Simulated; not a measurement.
# The vacancy V_S (site 1) in SrAl2S4 (Cccm) at charge 0, part 2 of 2

One charge state (0) of a vacancy in SrAl2S4 (Cccm), run in a cell of 56 host atoms with 1 S taken out.

Plane-wave PAW DFT, PBEsol; relaxation and single points of a defect supercell.

So far: The structure; Relaxing the atoms, PBEsol.

**3. Single point**

Level of this step: plane-wave PAW DFT, PBEsol; single point of a neutral defect supercell on the structure relaxed with PBEsol.

The relaxed structure is kept and the sampling changed to a 2×2×2 shifted mesh. This run also reports how far each state near the gap is spread.

The sampling is now a 2×2×2 shifted mesh.

q0.point/input.yaml

```yaml
crystal:
  checkpoint: "../q0.relax.run"
  host: checkpoint
basis:
  ecutwfc: 420
  xc_grid: 2
hamiltonian:
  xc: pbesol
kpoints:
  mp_grid: { grid: [2, 2, 2], shift: [0.5, 0.5, 0.5] }
scf:
  occupations: { method: fermi_dirac, width: 0.01 }
  max_iter: 100
output:
  forces: true
  eigenvalues: true
  charged_corrections:
    epsilon: [5.15, 4.65, 4.64]
    static_epsilon: [9.32, 8.46, 7.92]
    defect_position: [0.323636, 0.676364, 0.591067]
  eigenstates: { localisation: true }
  populations: true
  band_densities: [{ bands: [v1, v1] }, { bands: [c1, c1] }]
  write_density: true
  write_potential: true
  volumetric_format: npy
checkpoint:
  read: "../q0.relax.run"
  write: "../q0.point.run"
  compress: false
  write_wavefunctions: false
  write_every: 100000
```

On the command line:

```sh
$ dft run input.yaml --threads 4 --pin off --max-ram 7536MiB --backend cpu --events-out ev --progress --plain --runs-dir out
```

Numbers of over 12 decimals in the logs are rounded to 6 here.

What it wrote:

```text
[...]
crystal.checkpoint: the structure is that of <dir>, a `relax` run, at its step 6: its result, under pbesol at a charge of 0 e; 55 atoms read, 0 with a starting moment; crystal.structure_sha256 for this input is
[...]
Crystal: 55 atoms, lattice volume = 1277.713 Å³
Basis set: ecut = 420 eV, 24919 PW (Γ), exchange–correlation on 200×162×160 points (8 copies of the dense FFT grid, shifted against one another)
Bands: 212, of which v1, the nominal top of the filled ones, is band 157 counted from 1 (156 counted from 0)
Symmetry: 1 space group operations
[...]
k-points: 4 of 8 (time reversal used)
[...]
iter 1 solved again at ethr=7.68e-7 eV; its pass at ethr=3.10e-3 eV (dr2=2.41e-3 eV) is discarded
[...]
SCF iter   6: F=-63841.336518 eV  HF=-63841.336518 eV  |F-HF|=2.45e-8  |Δ(HF+E_count)|=   2.43e-7  Δρ=9.93e-7  dr2=3.41e-8  ethr=3.18e-11  ⟨swp⟩=16.8  Hψ=7379  notcnv=0
SCF 1 converged in 6 iterations: F = -63841.336518 eV  dr2 = 3.41e-8
[...]
SCF converged after 6 iterations
Free energy (F): -63841.336518 eV
[...]
Internal energy: -63841.336518 eV  (E = F + TS)
E sigma→0 (E₀):  -63841.336518 eV
Fermi energy:    6.566501 eV
[...]
--- Forces (eV/Å), atoms counted from 1 ---
  atom   1  Sr    -0.00338302    -0.00290733    -0.00449965
  atom   2  Sr    -0.00487974    -0.00071391    -0.00192421
  [... 3 atoms left out ...]
  atom   6  Sr    -0.00616330     0.00476851     0.00131238
  [... 3 atoms left out ...]
  atom  10  Al    -0.01687303     0.00038067    -0.00162954
  [... 1 atom left out ...]
  atom  12  Al     0.00079870    -0.00259879    -0.00400212
  atom  13  Al    -0.00702511     0.04255409     0.00316665
  [... 14 atoms left out ...]
  atom  28  S      0.01445293    -0.01021130    -0.00529552
  atom  29  S     -0.03511624    -0.01584497    -0.00312614
  atom  30  S      0.01900522    -0.00468212    -0.00472107
  [... 14 atoms left out ...]
  atom  45  S      0.02933486     0.01251822     0.02400470
  [... 9 atoms left out ...]
  atom  55  S     -0.02643625    -0.01325298    -0.01521396
  max |Σ_I F_I| component: 2.58e-5 eV/Å
--- Band table (eV) ---
[...]
[... further k-points left out ...]
--- Löwdin populations: 55 sites ---
  site symbol       q [e]
     0     Sr      8.3261
     1     Sr      8.3173
  [... 3 atoms left out ...]
     5     Sr      8.3172
  [... 3 atoms left out ...]
     9     Al      2.7496
  [... 1 atom left out ...]
    11     Al      2.4550
    12     Al      2.7294
  [... 14 atoms left out ...]
    27      S      6.5985
    28      S      6.5892
    29      S      6.5766
  [... 14 atoms left out ...]
    44      S      6.5697
  [... 9 atoms left out ...]
    54      S      6.5688
  spilling = 0.012405 (of n_electrons = 314.000000)
--- Band densities, each state counted as filled ---
  window                                       electrons  max residual (eV)  cut levels
  bands: [v1, v1]                               2.000000             1.8e-9           0
  bands: [c1, c1]                               2.000000             4.9e-4           0
```

The job ended after 86 s (4 threads of Arm Neoverse V1, shared host; peak memory 4.7 GiB).

Reading the cycles: dr2 is the Hartree energy of the density residual (eV), the measure of convergence; HF is the Harris–Foulkes estimate of the energy, which meets the free energy F at convergence.

Under PBEsol at a 2×2×2 shifted mesh the largest force component on this structure is 0.07 eV/Å.

From eigenstates.tsv, first k-point; energies on the run's zero. The participation number counts the atoms that a state is spread over, of 55; bands count from 0.

```tsv
spin	band	energy (eV)	occupation	participation	largest share on	share
both	151	4.040	2.00	30.2	S26	0.08
both	152	4.078	2.00	19.8	S26	0.11
both	153	4.123	2.00	30.1	S42	0.06
both	154	4.144	2.00	25.4	S35	0.06
both	155	4.178	2.00	22.7	S28	0.08
both	156	5.261	2.00	6.4	Al13	0.26
both	157	7.843	0.00	11.9	Al13	0.20
both	158	8.237	0.00	21.6	Al13	0.13
both	159	8.296	0.00	38.5	Sr6	0.07
both	160	8.342	0.00	45.9	Al9	0.04
both	161	8.414	0.00	45.7	Al10	0.04
```

Under PBEsol at the first k-point of a 2×2×2 shifted mesh, the highest filled state is spread over 6 of 55 atoms, and the lowest empty one, 2.58 eV above it, is spread over 12 of 55 atoms.

Valence electrons by atom (Löwdin), nearest atoms first, with the excess over far atoms of the same element, which can also hold differences between inequivalent host sites (the log counts sites from 0):

```tsv
atom	distance from the centre (Å)	electrons	excess
Al13	2.02	2.729	0.278
Al10	2.18	2.750	0.298
Sr6	3.11	8.317	-0.007
Sr2	3.12	8.317	-0.007
S29	3.19	6.589	0.020
S28	3.54	6.599	0.029
S30	3.64	6.577	0.007
S45	3.69	6.570	0.000
```

Smooth density of the highest filled band in the ab plane at fractional z = 0.591, through the centre, with atoms of Sr and Al and S within 0.45 Å of it.

Ten even steps from '0' (0.00 Å⁻³) to '9' (0.15 Å⁻³), each cell a mean:
```
00000000000000000000000000000000000000000
00000000000000000000000000000000000000000
00000001110000000000000000000000000000000
00000001442100000000000000000000000000000
00000013786321000000000000000000000000000
00000014798532100000000000000000000000000
00000002478643110000000000000000000000000
00000000235553210000000000000000000000000
00000000012333210000000000000000000000000
00000000000122110000000000000000000000000
00000000000000100000000000000000000000000
00000000000000000000000000000000000000000
00000000000000000000000000000000000000000
00000000000000000000000000000000000000000
00000000000000000000000000000000000000000
00000000000000000000000000000000000000000
00000000000000000000000000000000000000000
00000000000000000000000000000000000000000
00000000000000000000000000000000000000000
00000000000000000000000000000000000000000
00000000000000000000000000000000000000000
00000000000000000000000000000000000000000
00000000000000000000000000000000000000000
00000000000000000000000000000000000000000
```
Columns run along a (14.7 Å), rows up along b (12.0 Å). Atoms in or near the plane, at fractional coordinates: Sr at (0.37, 0.88), Sr at (0.88, 0.37), Al at (0.13, 0.87), Al at (0.62, 0.38), Al at (0.13, 0.37), Al at (0.63, 0.87), S at (0.82, 0.18), S at (0.34, 0.16), S at (0.84, 0.66).

Smooth density of the lowest empty band in the ab plane at fractional z = 0.591, through the centre, with atoms of Sr and Al and S within 0.45 Å of it.

Ten steps, logarithmic in the rise over the least value, from '0' (0.000 Å⁻³) to '9' (0.065 Å⁻³), each cell a mean:
```
00011222211112113321100000000000000001111
00234566543211114543211100000000000011111
00246678986544213554211000000000000011111
00246668998765423322210000000000000011110
00035778999875532442000000000000000011111
00013578898765431233200000000000000001111
10001245666543221112210000000001101100111
00000111222111111111110000000000100110000
00000000123344332221100000000000011000000
00001110123455544322110001000000001000000
00000121112445555432210001100111110000000
00000012111234555433210000000112221000000
11111000111123344433210000100012343201111
11121100000011223332100000111001245412211
01111100000000112221100111111100013312311
11112111000000001111000012112210000122211
32222221110000000000000011222210000123112
44332222111100000000000000111111000001013
34443211101121100000000000000011111100002
23443211000111110000000000000001222210000
00122100000011100000000000000000133321000
11234332100011100000000000000000012221000
11356775421110011000000000000000000011000
00124666532211011111000000000000000000111
```
Columns run along a (14.7 Å), rows up along b (12.0 Å). Atoms in or near the plane, at fractional coordinates: Sr at (0.37, 0.88), Sr at (0.88, 0.37), Al at (0.13, 0.87), Al at (0.62, 0.38), Al at (0.13, 0.37), Al at (0.63, 0.87), S at (0.82, 0.18), S at (0.34, 0.16), S at (0.84, 0.66).

Electrostatic potential energy in the ab plane at fractional z = 0.591, through the centre, with atoms of Sr and Al and S within 0.45 Å of it. With pseudopotentials it is smooth inside the atoms' cores, unlike the true potential.

Ten even steps from '0' (-33 eV) to '9' (10 eV), each cell a mean:
```
99877788899876567899999877888999999999999
99754567999873001589998755568999999999999
99855665789985000047999865555799999999999
99975575579997400005899975555589999999999
99998655568999863115789998654578999999999
99999887789999988767789999877777789999999
99999999999999999988899999999885113799999
99999999999999999999999999999996101169999
99887899999999999999998767899999611027999
99874479999999999999999743589999974236999
99986347999999999999999862258999999888999
99998767899999999999999887557999888899999
99887788999999999999998767788999876678999
99865567899999999999997545568999862014789
99875555689999999999998656656899872000268
89986555478999999999999865654689986200027
89998754468999999999999987555688998741026
89999987777778999999999999877775568887667
89999999987212589999999999999873002699888
99999999998301038999999999999995111169999
99887899999830005899999878999999620037999
99864479999986324899999854589999985457999
99985236999999888899999974358999999989999
99988656899888889999999987667999999999999
```
Columns run along a (14.7 Å; values clipped at the 3rd and 97th percentile), rows up along b (12.0 Å). Atoms in or near the plane, at fractional coordinates: Sr at (0.37, 0.88), Sr at (0.88, 0.37), Al at (0.13, 0.87), Al at (0.62, 0.38), Al at (0.13, 0.37), Al at (0.63, 0.87), S at (0.82, 0.18), S at (0.34, 0.16), S at (0.84, 0.66).

From the caveats of place-levels on the PBEsol run of this state at a 2×2×2 shifted mesh, each cut to its opening words:

- charge 0: its displacements don't fall off away from the defect: farther atoms stand 0.022 Å off the host's places

**4. What came out**

| Item | Value |
| --- | --- |
| charge | 0 |
| total moment | none, the run has no spin polarisation |
| energy gained in the first finished relaxation of this state as set up | 0.93 eV, from the randomly displaced start |
| largest displacement from the ideal sites | 0.25 Å |
| atoms nearest to the centre | Al 2.02, Al 2.18, Sr 3.11, Sr 3.12, S 3.19, S 3.54 Å |
| highest filled state at the first k-point | spread over 6 of 55 atoms |
| lowest empty state at the first k-point | 2.58 eV above it, spread over 12 of 55 atoms |

At charge 0 the cell relaxes by 0.93 eV from its start (a figure that depends in part on that start) in its first finished relaxation; after the last one (PBEsol) atoms stand up to 0.25 Å from the ideal sites; at the first k-point the highest filled state is spread over 6 of 55 atoms and the lowest empty one lies 2.58 eV above it. place-levels (PBEsol) holds charge 0 at 0 μB, and puts (+1/0) at 1.34 eV and (0/−1) at 3.45 eV above the valence top, with a gap of 3.80 eV. The energy fell by 0.929 eV from the randomly displaced start; against the sites as typed, Al13 ends farthest off, by 0.25 Å, once the mean shift is taken out. Limits: PBEsol makes the gap too small and tends to spread out bound carriers.

[Logs are printed without paths, hosts, clocks, repeated set-up lines and the standing remarks that a program may print on its own settings, such as how far it seeks lower states.]

[Hosts, paths, dates, database ids (printed as entryN), source tags and the programs' standing remarks are cut or masked in the printed files.]

[A defect's name tells the site on which it was built; relaxed atoms can leave that site.]

[For some hosts the program warned that the k-mesh of the response run may be too coarse for force constants and the static dielectric constant; such warnings are not shown here.]
